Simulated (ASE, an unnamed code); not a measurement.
# Structural relaxation of H15W3C3S4N3 (P-1) (56 atoms), part 2 of 2

How does H15W3C3S4N3 (P-1) (56 atoms) relax, and what do bonds, charges and levels look like afterwards?

unnamed code; Kohn-Sham DFT, PBE+D4, PAW (set soft_2), plane waves.

The cell: 30 H, 6 W, 6 C, 8 S and 6 N. The main run has no spin polarisation. No spin–orbit coupling is included.

So far. Step 3 (Cell and atoms relaxed): The relaxation changed the energy by -478 meV/atom, and atoms moved by 0.16 Å r.m.s., 0.31 Å at most.

### Step 5. Single point at the relaxed geometry (continued)

The levels nearest the highest filled one (over half full), pooled over k-points and spins:

| level less the highest filled one (eV) | occupation |
| --- | --- |
| -0.0501 | 2 |
| -0.0338 | 2 |
| -0.0249 | 2 |
| -0.0137 | 2 |
| -0.0045 | 2 |
| 0 | 2 |
| 0.520 | 0 |
| 0.561 | 0 |
| 0.571 | 0 |
| 0.575 | 0 |
| 0.583 | 0 |
| 0.587 | 0 |

Valence density in the ab plane at fractional z = 0.323, with atoms of H and C and S and N within 0.2 Å of it. It is the smooth field of the valence electrons, not physical close to the nuclei.

Ten steps, logarithmic in the rise over the least value, from '0' (0.0 e/Å³) to '9' (5.0 e/Å³), each cell a mean:
```
5456654210001123444468998
4566664211221123344456775
4566653224543223444445554
5566542236764323455544555
5554421246765333455555676
5433211245664323455556787
4321101245653222344456886
3210013456653112233345665
3210135677763111122234454
4211257777753100011124566
6311356666542000000135788
6421233444321000000247898
6411111122100000001367888
4211110000000000001477665
2222221000000000001344333
2344431001111000001121111
3566532112221000011111012
4666532123432001223321113
5666531124431012455542223
5665421123321124666653334
5544211111100135655654445
5433211100001246656655677
6433322100001245666556899
6444443210001234555458999
```
Columns run along a (9.0 Å), rows up along b (9.1 Å). Atoms in or near the plane, at fractional coordinates: H at (0.82, 0.43), H at (0.39, 0.84), H at (0.24, 0.58), C at (0.38, 0.62), S at (0.71, 0.12), N at (0.91, 0.50).

Electrostatic potential energy in the ab plane at fractional z = 0.323, with atoms of H and C and S and N within 0.2 Å of it. With pseudopotentials it is smooth inside the atoms' cores, unlike the true potential.

Ten even steps from '0' (-38 eV) to '9' (10 eV), each cell a mean:
```
6886679999999999988861002
8853369999999999888874346
8742379997589998877887778
7765689982179998777888777
6888999985468998878887534
6899999998678999888875102
7999999988789999998874114
8999999864479999999986457
9999986610069999999988788
9999950300279999999999877
7999854644799999999998411
6899999988999999999996000
4899999999999999999842113
8999999999999999999613777
9999999999999999999878999
9988999999999999999999999
9755799999999999999999999
8523699998899999999999999
7424799998799999977899999
8667999999999998622489998
7889999999999996221278877
6899999999999995121377533
4799999999999996213774000
4888899999999998778861000
```
Columns run along a (9.0 Å; values clipped at the 3rd and 97th percentile), rows up along b (9.1 Å). Atoms in or near the plane, at fractional coordinates: H at (0.82, 0.43), H at (0.39, 0.84), H at (0.24, 0.58), C at (0.38, 0.62), S at (0.71, 0.12), N at (0.91, 0.50).

Mean Löwdin charges: C -0.33, H +0.23, N -0.48, S -0.41, W +0.54 e (they miss 0.93 % of the electrons, so they add up to more than the cell's charge). The largest share in the top eV of filled states is W d (75 % of the projected weight), and in the lowest eV of empty states W d (66 % of the projected weight).

The surroundings of W31, one of the 6 W atoms, nearest first, numbered as they follow in the input and with coordinates relative to it.

| atom | x | y | z | distance (Å) | bonds | Löwdin charge (e) |
| --- | --- | --- | --- | --- | --- | --- |
| W31 | 0.00 | 0.00 | 0.00 | 0.00 | 5 | 0.55 |
| N51 | 0.66 | -2.01 | -0.89 | 2.29 | 4 | -0.48 |
| S45 | -1.67 | 0.22 | -1.78 | 2.45 | 3 | -0.35 |
| S49 | -1.65 | -1.12 | 1.43 | 2.46 | 3 | -0.40 |
| S44 | 1.59 | 0.00 | 1.92 | 2.49 | 3 | -0.46 |
| S47 | 1.61 | 1.39 | -1.30 | 2.49 | 3 | -0.43 |
| W35 | -2.42 | 1.00 | 0.41 | 2.65 | 5 | 0.54 |
| W33 | -0.66 | 2.34 | -1.06 | 2.66 | 5 | 0.55 |
| W36 | 1.09 | 2.25 | 0.95 | 2.67 | 5 | 0.54 |
| W34 | -0.67 | 0.91 | 2.43 | 2.68 | 5 | 0.55 |
| H3 | -0.11 | -2.68 | -0.76 | 2.78 | 1 | 0.31 |
| H1 | 1.44 | -2.43 | -0.37 | 2.85 | 1 | 0.29 |

The column of bonds counts only the pairs H-C within 1.39 Å, H-N within 1.32 Å, S-W within 2.88 Å, C-N within 1.88 Å, N-W within 2.68 Å; other neighbours, such as metal atoms beside each other in a compound, aren't counted, and periodic images can show an atom twice.

### Step 6. A run with a doubtful setting

The input is spoilt on purpose; the run shows how that looks.

Input file input.yaml:

```yaml
crystal:
  lattice:
    - [9.0847, 0.0, 0.0]
    - [-2.56559, 8.79358, 0.0]
    - [-4.28655, -3.61609, 7.74969]
  atoms:
    [... the 56 atom lines of step 2 ...]
kpoints:
  mp_grid: { grid: [2, 2, 2] }
hamiltonian:
  xc: pbe
  dispersion: d4
scf:
  occupations: { method: fermi_dirac, width: 5.0 }
  max_iter: 75
output:
  forces: true
```

Launch:

```bash
> dft run input.yaml --threads 4 --pin off --max-ram 8192MiB --backend cpu --events-out ev --progress --plain --runs-dir out
```

The job ended after 5.9 min (4 threads of Arm Neoverse V1, shared host; peak memory 5.3 GiB; 23 min of CPU time).

The program notes that it cut back its work space to fit the memory limit.

The run converged on the changed input; its numbers don't describe the system as set up.

The fault in the input: a smearing of electronvolts (scf.occupations = {"method": "fermi_dirac", "width": 5.0}). The fix is to set scf.occupations back to {"method": "gaussian", "width": 0.05}.

Against the single point at the start:

| Property | Result |
| --- | --- |
| r.m.s. difference of force components | 3180 meV/Å |
| longest difference of force vectors | 9125 meV/Å |
| force difference over r.m.s. force | 43.03 % |

### Step 7. Summary of results

| Property | Result |
| --- | --- |
| energy change in the relaxation | -478.3 meV/atom |
| r.m.s. displacement | 0.158 Å |
| largest displacement | 0.306 Å |
| free energy per atom | -1318.4807 eV/atom |
| density | 4.207 g/cm³ |
| pressure | -0.02626 GPa |
| r.m.s. force component | 0.00794 eV/Å |
| gap (highest filled to lowest empty level) | 0.5204 eV |
| wall time of the 4 DFT runs | 10 min |

What this shows: Relaxation lowers the energy by 478 meV/atom and moves atoms by 0.16 Å r.m.s.; the r.m.s. force component goes from 7.4 to 0.0079 eV/Å, the pressure goes from 25 to -0.026 GPa, and the gap from 0.584 to 0.520 eV. Displacements are taken in the final cell, so they leave out its strain. By the final cutoffs no bond was broken or made. The cell shrank by 1.4 % in volume. From the first step to the last the energy fell by 26.783 eV, across changes of basis, and the largest move was 0.31 Å (H7, with 1 other atom within 2 % of it). The H-N bonds change most in mean length: from 0.798 Å (spread 0.031) to 1.028 Å (spread 0.001). By these cutoffs all C atoms have 4, all H atoms have 1, all N atoms have 4 and all S atoms have 3 bonded neighbours. Between filled and empty levels lie 0.520 eV on the run's k-points; the mesh holds the band edges only if they fold onto it, so the gap at this level can be narrower or closed.

Caveats: Forces of over 1 eV/Å at the start, largest on N, show that the listed positions lie far from a minimum at this level.

[Logs are printed without paths, hosts, clocks, repeated set-up lines and the standing remarks that a program may print on its own settings, such as how far it seeks lower states.]

[Hosts, paths, dates, database ids (printed as entryN), source tags and the programs' standing remarks are cut or masked in the printed files.]
